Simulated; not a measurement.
**Where O_F puts its levels in the gap of LaOF (P4/nmm)**

Wanted: the transition levels of a antisite in LaOF (P4/nmm), from a cell of 72 host atoms with 1 F taken out and 1 O put in.

Program: an electronic-structure code. Level of theory: place-levels on PBEsol runs: charge-transition levels and formation energies with image-charge correction and potential alignment at the atomic sites. Results are calculated unless marked as measured.

## 1. Starting point

The cell holds 72 atoms: 24 La, 25 O and 23 F. Cell: a = 9.034 Å, b = 11.427 Å, c = 11.556 Å, α = 90.0°, β = 90.0°, γ = 108.4°. It derives from LaOF (space group P4/nmm). Nearest the centre at fractional (0.667, 0.667, 0.500): O72 at 0.00 Å, La39 at 2.60 Å, La60 at 2.60 Å, La59 at 2.60 Å, La38 at 2.60 Å, F67 at 2.86 Å, F33 at 2.86 Å, F69 at 2.86 Å.

The host's dielectric constants go in as inputs: (3.78, 3.78, 3.33) for the electrons alone, (17.99, 17.99, 12.96) with the ions, computed on the host (DFPT, PBEsol, on the r2SCAN cell), and a cell off the functional's own equilibrium shifts the ionic part.

The cell's shortest repeat is 9.0 Å.

## 2. The runs of each charge state

Levels follow from differences of total energies between charge states, each relaxed by itself.

Each atom starts 0.05 Å or so off its site in a random direction: a symmetric start keeps its symmetry, and would miss off-centre moves and Jahn–Teller distortions. Forces are taken at one point at (¼, ¼, ¼). The cell holds 1 electron more than the neutral one, with a uniform background that keeps it neutral on the whole.

The sampling was tested on the host first: at the k-points planned (1x1x1 shifted 0.25 0.25 0.25) its energy lies 0.000 eV an atom from the dense-mesh value, under the bound of 0.02 eV set for this test; that bounds the host's error, not the defect's.

One of the inputs; charge, spin and start change from state to state.

qm1.relax/input.yaml

```yaml
crystal:
  lattice:
    - [8.08045284, 4.04022642, 0.0]
    - [-8.08045284, 8.08045284, 0.0]
    - [0.0, 0.0, 11.55571161]
  atoms:
    - { symbol: La, position: [0.16666667, 0.41666667, 0.35805185] }
    - { symbol: La, position: [0.5, 0.25, 0.35805185] }
[... 9 atom lines left out ...]
    - { symbol: O, position: [0.66666667, 0.41666667, 0.25] }
[... 17 atom lines left out ...]
    - { symbol: O, position: [0.66666667, 0.41666667, 0.75] }
[... 2 atom lines left out ...]
    - { symbol: F, position: [0.66666667, 0.41666667, 0.5] }
    - { symbol: F, position: [0.0, 0.0, 0.5] }
    - { symbol: F, position: [0.33333333, 0.33333333, 0.5] }
[... 2 atom lines left out ...]
    - { symbol: La, position: [0.5, 0.75, 0.35805185] }
    - { symbol: La, position: [0.83333333, 0.58333333, 0.35805185] }
[... 5 atom lines left out ...]
    - { symbol: O, position: [0.66666667, 0.66666667, 0.25] }
    - { symbol: O, position: [0.0, 0.75, 0.25] }
[... 12 atom lines left out ...]
    - { symbol: La, position: [0.5, 0.5, 0.64194815] }
    - { symbol: La, position: [0.83333333, 0.83333333, 0.64194815] }
[... 2 atom lines left out ...]
    - { symbol: O, position: [0.66666667, 0.66666667, 0.75] }
    - { symbol: O, position: [0.0, 0.75, 0.75] }
[... 1 atom line left out ...]
    - { symbol: O, position: [0.66666667, 0.91666667, 0.75] }
    - { symbol: F, position: [0.0, 0.75, 0.5] }
    - { symbol: F, position: [0.33333333, 0.58333333, 0.5] }
    - { symbol: F, position: [0.66666667, 0.91666667, 0.5] }
    - { symbol: F, position: [0.0, 0.5, 0.5] }
    - { symbol: F, position: [0.33333333, 0.83333333, 0.5] }
    - { symbol: O, position: [0.66666667, 0.66666667, 0.5] }
  host:
    repeats: [1, 2, 2]
    atoms:
      - { symbol: La, position: [0.16666667, 0.83333333, 0.71610369] }
      - { symbol: La, position: [0.5, 0.5, 0.71610369] }
      # ... 16 more atoms of the perfect host
total_charge: -1
basis:
  ecutwfc: 420
  xc_grid: 2
hamiltonian:
  xc: pbesol
kpoints:
  mp_grid: { grid: [1, 1, 1], shift: [0.25, 0.25, 0.25] }
scf:
  occupations: { method: fixed }
  max_iter: 60
output:
  forces: true
  charged_corrections:
    epsilon: [3.78, 3.78, 3.33]
    static_epsilon: [17.99, 17.99, 12.96]
    defect_position: [0.666667, 0.666667, 0.5]
relax:
  f_tol: 0.02
  max_steps: 80
  random_displacement: { amplitude: 0.05, seed: 6377 }
checkpoint:
  write: "../qm1.relax.run"
  compress: false
  write_wavefunctions: true
  write_every: 100000
```

Command:

```
$ dft run input.yaml --threads 4 --pin off --max-ram 7536MiB --backend cpu --events-out ev --progress --plain --runs-dir out
```

Defect states can disperse in a cell of this size, so the energy is taken again at a 2×2×2 shifted mesh, on the relaxed structure.

The run of this state that the levels use, under PBEsol:

qm1.point/input.yaml

```yaml
crystal:
  checkpoint: "../qm1.relax.run"
  host: checkpoint
total_charge: -1
basis:
  ecutwfc: 420
  xc_grid: 2
hamiltonian:
  xc: pbesol
kpoints:
  mp_grid: { grid: [2, 2, 2], shift: [0.5, 0.5, 0.5] }
scf:
  occupations: { method: fermi_dirac, width: 0.01 }
  max_iter: 60
output:
  forces: true
  eigenvalues: true
  charged_corrections:
    epsilon: [3.78, 3.78, 3.33]
    static_epsilon: [17.99, 17.99, 12.96]
    defect_position: [0.666667, 0.666667, 0.5]
  eigenstates: { localisation: true }
  populations: true
  band_densities: [{ bands: [v1, v1] }, { bands: [c1, c1] }]
  write_density: true
  write_potential: true
  volumetric_format: npy
  elf: true
checkpoint:
  read: "../qm1.relax.run"
  write: "../qm1.point.run"
  compress: false
  write_wavefunctions: false
  write_every: 100000
```

Relaxations under PBEsol at one point at (¼, ¼, ¼); times on 4 threads of Arm Neoverse V2, shared host:

```csv
charge,moment (μB),occupations,outcome,steps,largest displacement against the far atoms (Å),time
−1,0,fixed,converged,5,0.14,1.8 min
0,1,fixed,converged,7,0.11,8 min
```

Single points under PBEsol at a 2×2×2 shifted mesh; times on 4 threads of Arm Neoverse V2, shared host:

```csv
charge,moment (μB),occupations,outcome,time
−1,0,fermi-dirac,converged,2.5 min
0,1,fermi-dirac,converged,8.4 min
```

Distances (Å) from O72 to the nearest atoms after relaxation with PBEsol:

```csv
charge,moment (μB),1.,2.,3.,4.,5.,6.
−1,0,La 2.47,La 2.47,La 2.47,La 2.47,F 2.93,F 2.94
0,1,La 2.46,La 2.47,La 2.52,La 2.53,O 2.89,F 2.92
```

## 3. place-levels, PBEsol

A charged cell interacts with its images and the background, and its potential has another zero than the host's. place-levels removes the first by a point-charge model, screened by the static dielectric constant since the ions have relaxed around the charge, and the second by comparing potentials at atoms far from the defect.

The host is a run of the defect-free crystal in the same cutoffs, grids and k-points, so that basis and sampling errors cancel in part in the differences. Its band edges come from a run of the primitive cell that searches the zone for them. The host is run in a cell of 18 atoms on a matching mesh. Chemical potentials are energies per atom of F (F2 molecule) and O (O2 molecule), run with the same functional and cutoff.

levels.point.yaml

```yaml
host:
  run: host.point.run
  levels_from: { run: edges.point.run }
states: [qm1.point.run, q0_M1.point.run]
geometry_from:
  qm1.point.run: qm1.relax.run
  q0_M1.point.run: q0_M1.relax.run
  host.point.run: host.relax.run
chemical_potentials:
  F:
    energy: -797.642924
    dataset: <sha256 of the dataset>
  O:
    energy: -558.282649
    dataset: "<sha256 of the dataset>"
epsilon: [3.78, 3.78, 3.33]
static_epsilon: [17.99, 17.99, 12.96]
vertical:
  - { from: qm1.point.run, to: qm1.point_neutral.run }
```

Command:

```
$ dft place-levels levels.point.yaml -- --threads 4 --pin off --max-ram 7536MiB
```

Numbers of over 12 decimals in the logs are rounded to 6 here.

Log:

```text
[... repeated set-up lines and file paths are left out, and long positions are rounded to six places ...]
(0/-1) 0.106 eV above the valence edge, 4.500 eV under the conduction edge
formation energy of charge 0: +3.753 eV with the Fermi level at the valence edge
formation energy of charge -1: +3.859 eV with the Fermi level at the valence edge
vertical -1 to 0: no energy, since no alignment is typed
  the change from vertical[0].from (qm1.point.run) to vertical[0].to (qm1.point_neutral.run): by its potential at epsilon [3.78, 3.78, 3.33] it stands at 0.667 0.667 0.502, with an rms radius of about 6.1 Å (3.0 3.5 4.1 Å across the planes of the cell's [...]
  edges by pbesol of host.levels_from (edges.point.run), its mesh sampled to repeats of 28.28 Å (the valence edge +0.028 eV and the conduction edge -0.053 eV from those of the host's own run), gap 4.605 eV; the host is sampled to repeats of 24.24 Å
  the defect's cells are sampled to repeats of 24.24 Å, like sampling
  charge 0: +0.000 eV for its dipole among its images, +0.000 omitted
  states[1] (q0_M1.point.run): levels filled in part (TS 0.008 eV): its energy is of no whole electron's
  charge -1: -180441.3277 eV with its correction of +0.087 eV, at epsilon [17.99, 17.99, 12.96], aligned at sites: +0.0290 eV, mean over 49 atomic sites at or beyond 4.52 Å from the defect at [0.6667, 0.6667, 0.5000], with +0.000000 for the charge's moments [...]
  of states[1] (q0_M1.point.run): its displacements don't fall off away from the defect: farther atoms stand 0.02 Å off the host's places. [...]
  of states[0] (qm1.point.run): it parts from the run at its places by a charge that spreads by about 4.1 Å along one vector (2 Å or more is wide), by its potential at epsilon [3.78, 3.78, 3.33], taken for that of held ions (one typed too small widens it), [...]
  of vertical[0].from (qm1.point.run): its displacements don't fall off away from the defect: farther atoms stand 0.026 Å off the host's places. [...]
  vertical[0].to (qm1.point_neutral.run): levels filled in part (TS 0.010 eV): its energy is of no whole electron's
  of vertical[0].to (qm1.point_neutral.run): its displacements don't fall off away from the defect: farther atoms stand 0.026 Å off the host's places. [...]
```

It took 0.21 s on 4 threads of Arm Neoverse V2, shared host.

Under PBEsol the gap is 4.61 eV, (0/−1) 0.11 eV.

Levels between the charges placed, in eV above the valence top:

```csv
,gap (eV),(0/−1)
PBEsol,4.61,0.11
```

Corrections by state:

```csv
charge,moment (μB),image terms and alignment (eV),band filling (eV),ε used,"over the lowest of its charge, as the program ranks them, band filling apart (eV)"
0,1.0,0.000,-,-,0.000
−1,0.0,0.087,-,"principal values (12.96, 17.99, 17.99)",0.000
```

The charged structures listed were also run neutral, and place-levels reads from each pair, by the potential or the spins, how wide the charge is by which they differ; that can be the carrier of either run.

```csv
charge,rms radius (Å),spread where it is widest against the cell (Å),wide from (Å),reading
−1,6.1,4.09,2.00,wide
```

The neutral runs of these pairs need not share the spin of the lowest neutral state, and very wide values only mean spread over the cell.

From the program's caveats on the states, each cut to its opening words:

- charge 0 (1 μB): its displacements don't fall off away from the defect: farther atoms stand 0.02 Å off the host's places
- charge −1: it parts from the run at its places by a charge that spreads by about 4.1 Å along one vector (2 Å or more is wide), by its potential at epsilon [3.78, 3.78, [...]
- charge −1: its displacements don't fall off away from the defect: farther atoms stand 0.026 Å off the host's places

Chemical potentials of the elements' reference phases, run alike. Formation energy by charge state (elemental references; gap 4.61 eV):

```csv
charge,at valence top (eV),at conduction bottom (eV),correction included (eV)
0,3.75,3.75,0.00
−1,3.86,-0.75,0.09
```

| Fermi level (eV) | lowest formation energy (eV) |
| --- | --- |
| 0.00 | 3.75 |
| 0.42 | 3.44 |
| 0.84 | 3.02 |
| 1.25 | 2.60 |
| 1.67 | 2.19 |
| 2.09 | 1.77 |
| 2.51 | 1.34 |
| 2.93 | 0.93 |
| 3.35 | 0.51 |
| 3.77 | 0.09 |
| 4.19 | -0.33 |
| 4.61 | -0.75 |

## 4. The same at the relaxations' own k-points

The relaxations' own energies give the levels at their sampling, for comparison.

levels.relax_mesh.yaml

```yaml
host:
  run: host.relax.run
  levels_from: { run: edges.relax.run }
states: [qm1.relax.run, q0_M1.relax.run]
chemical_potentials:
  F:
    energy: -797.642924
    dataset: <sha256 of the dataset>
  O:
    energy: -558.282649
    dataset: "<sha256 of the dataset>"
```

Command:

```
$ dft place-levels levels.relax_mesh.yaml -- --threads 4 --pin off --max-ram 7536MiB
```

Log:

```text
(0/-1) 0.104 eV above the valence edge, 4.502 eV under the conduction edge
formation energy of charge 0: +3.753 eV with the Fermi level at the valence edge
formation energy of charge -1: +3.857 eV with the Fermi level at the valence edge
  edges by pbesol of host.levels_from (edges.relax.run), its mesh sampled to repeats of 28.28 Å (the valence edge +0.078 eV and the conduction edge -0.059 eV from those of the host's own run), gap 4.605 eV; the host is sampled to repeats of 14.67 Å
[... the lines on each state left out ...]
```

It took 0.09 s on 4 threads.

Levels between neighbouring charges, in eV above the valence top:

```csv
,gap (eV),(0/−1)
"one point at (¼, ¼, ¼)",4.61,0.10
a 2×2×2 shifted mesh,4.61,0.11
```

Going from one point at (¼, ¼, ¼) to a 2×2×2 shifted mesh moves the levels that carry no band-filling term by up to 0.00 eV and formation energies against the elements by up to 0.00 eV.

## 5. place-levels, r2SCAN

r2SCAN on the same structure is run to see how far the result rests on the functional, though not on the errors that semilocal functionals share; the sampling changes too, to one point at (¼, ¼, ¼), so differences hold both changes.

qm1.r2scan/input.yaml

```yaml
crystal:
  checkpoint: "../qm1.relax.run"
  host: checkpoint
total_charge: -1
basis:
  ecutwfc: 500
  xc_grid: 2
hamiltonian:
  xc: r2scan
kpoints:
  mp_grid: { grid: [1, 1, 1], shift: [0.25, 0.25, 0.25] }
scf:
  occupations: { method: fermi_dirac, width: 0.01 }
  max_iter: 60
output:
  forces: true
  eigenvalues: true
  charged_corrections:
    epsilon: [3.78, 3.78, 3.33]
    static_epsilon: [17.99, 17.99, 12.96]
    defect_position: [0.666667, 0.666667, 0.5]
checkpoint:
  write: "../qm1.r2scan.run"
  compress: false
  write_wavefunctions: false
  write_every: 100000
```

It took 54 s on 4 threads; peak memory 3.3 GiB.

levels.r2scan.yaml

```yaml
host:
  run: host.r2scan.run
  levels_from: { run: edges.r2scan.run }
states: [qm1.r2scan.run, q0_M1.r2scan.run]
geometry_from:
  qm1.r2scan.run: qm1.relax.run
  q0_M1.r2scan.run: q0_M1.relax.run
  host.r2scan.run: host.relax.run
chemical_potentials:
  F:
    energy: -806.855705
    dataset: <sha256 of the dataset>
  O:
    energy: -565.983079
    dataset: "<sha256 of the dataset>"
```

Command:

```
$ dft place-levels levels.r2scan.yaml -- --threads 4 --pin off --max-ram 7536MiB
```

Log:

```text
(0/-1) 0.176 eV above the valence edge, 4.931 eV under the conduction edge
formation energy of charge 0: +4.100 eV with the Fermi level at the valence edge
formation energy of charge -1: +4.276 eV with the Fermi level at the valence edge
  edges by r2scan of host.levels_from (edges.r2scan.run), its mesh sampled to repeats of 28.28 Å (the valence edge +0.076 eV and the conduction edge -0.061 eV from those of the host's own run), gap 5.106 eV; the host is sampled to repeats of 14.67 Å
[... the lines on each state left out ...]
```

Wall time 0.15 s (4 threads).

Under r2SCAN the gap is 5.11 eV, (0/−1) 0.18 eV.

## 6. What a wrong or other choice does

In this try the input is made faulty on purpose, to show what that does.

Another version of the file is tried.

levels.try1.yaml is levels.point.yaml with these lines changed:

```diff
-  F:
-    energy: -797.642924
-    dataset: <sha256 of the dataset>
-  O:
-    energy: -558.282649
-    dataset: "<sha256 of the dataset>"
+  F: -797.642924
+  O: -558.282649
```

Command:

```
$ dft place-levels levels.try1.yaml -- --threads 4 --pin off --max-ram 7536MiB
```

Log:

```text
Error: YAML parse error: error: line 10 column 3: chemical_potentials.O: expected a mapping of `energy` and `dataset` (the content sha256 that the runs behind the energy print of the element's pseudopotential file), got a number
  --> <input>:10:3
   |
 8 |   host.point.run: host.relax.run
 9 | chemical_potentials:
10 |   F: -797.642924
   |   ^ chemical_potentials.O: expected a mapping of `energy` and `dataset` (the content sha256 that the runs behind the energy print of the element's pseudopotential file), got a number
11 |   O: -558.282649
12 | epsilon: [3.78, 3.78, 3.33]
   |
```

Elapsed: 0.01 s, on 4 threads of Arm Neoverse V2, shared host.

The change: chemical potentials as bare numbers.

The command refused this file.

## 7. The ladder

Levels between neighbouring charges, in eV above each run's own valence top:

```csv
,gap (eV),(0/−1),CPU time a state at this stage (restarts are quicker than cold starts)
"PBEsol, 2×2×2 shifted mesh",4.61,0.11,22 min
"r2SCAN on PBEsol structures, (¼, ¼, ¼)",5.11,0.18,12 min
```

## 8. Summary of results

```
gap of the host                                                             : 4.61 eV (PBEsol)
level (0/minus 1)                                                           : 0.11 eV above the valence top
lowest of the charges placed, just above the valence top (0.02 eV)          : 0
lowest of the charges placed, just below the conduction bottom (0.02 eV)    : −1
lowest formation energy at mid-gap of the charges run, elemental references : 1.56 eV
```

In words: Of the charges placed (−1 and 0), the lowest changes at 0.11 eV (0/−1) above the valence top, in a gap of 4.61 eV. (0/−1) lies 0.11 eV from a band edge, less than the doubt on such levels. Charges above 0 and below −1 were not placed, so these runs say nothing of levels that involve them. States placed: 0 at 1 μB; −1 at 0 μB. Other spin states or structures, where not listed, weren't placed. Going from one point at (¼, ¼, ¼) to a 2×2×2 shifted mesh moves the levels that carry no band-filling term by up to 0.00 eV and formation energies against the elements by up to 0.00 eV. What this leaves open: PBEsol makes the gap too small and tends to spread out bound carriers; where a gas molecule sets a chemical potential or the host's formation energy, its binding is uncorrected; spin–orbit coupling, which can matter with heavy atoms, is left out; force components of up to 0.13 eV/Å remain in a run at the final settings.

[Logs are printed without paths, hosts, clocks, repeated set-up lines and the standing remarks that a program may print on its own settings, such as how far it seeks lower states.]

[Hosts, paths, dates, database ids (printed as entryN), source tags and the programs' standing remarks are cut or masked in the printed files.]

[Where a table of states has a column of steps, it counts the stored structures, which are thinned; the runs took as many ionic steps or more.]

[A defect's name tells the site on which it was built; relaxed atoms can leave that site.]

[For some hosts the program warned that the k-mesh of the response run may be too coarse for force constants and the static dielectric constant; such warnings are not shown here.]
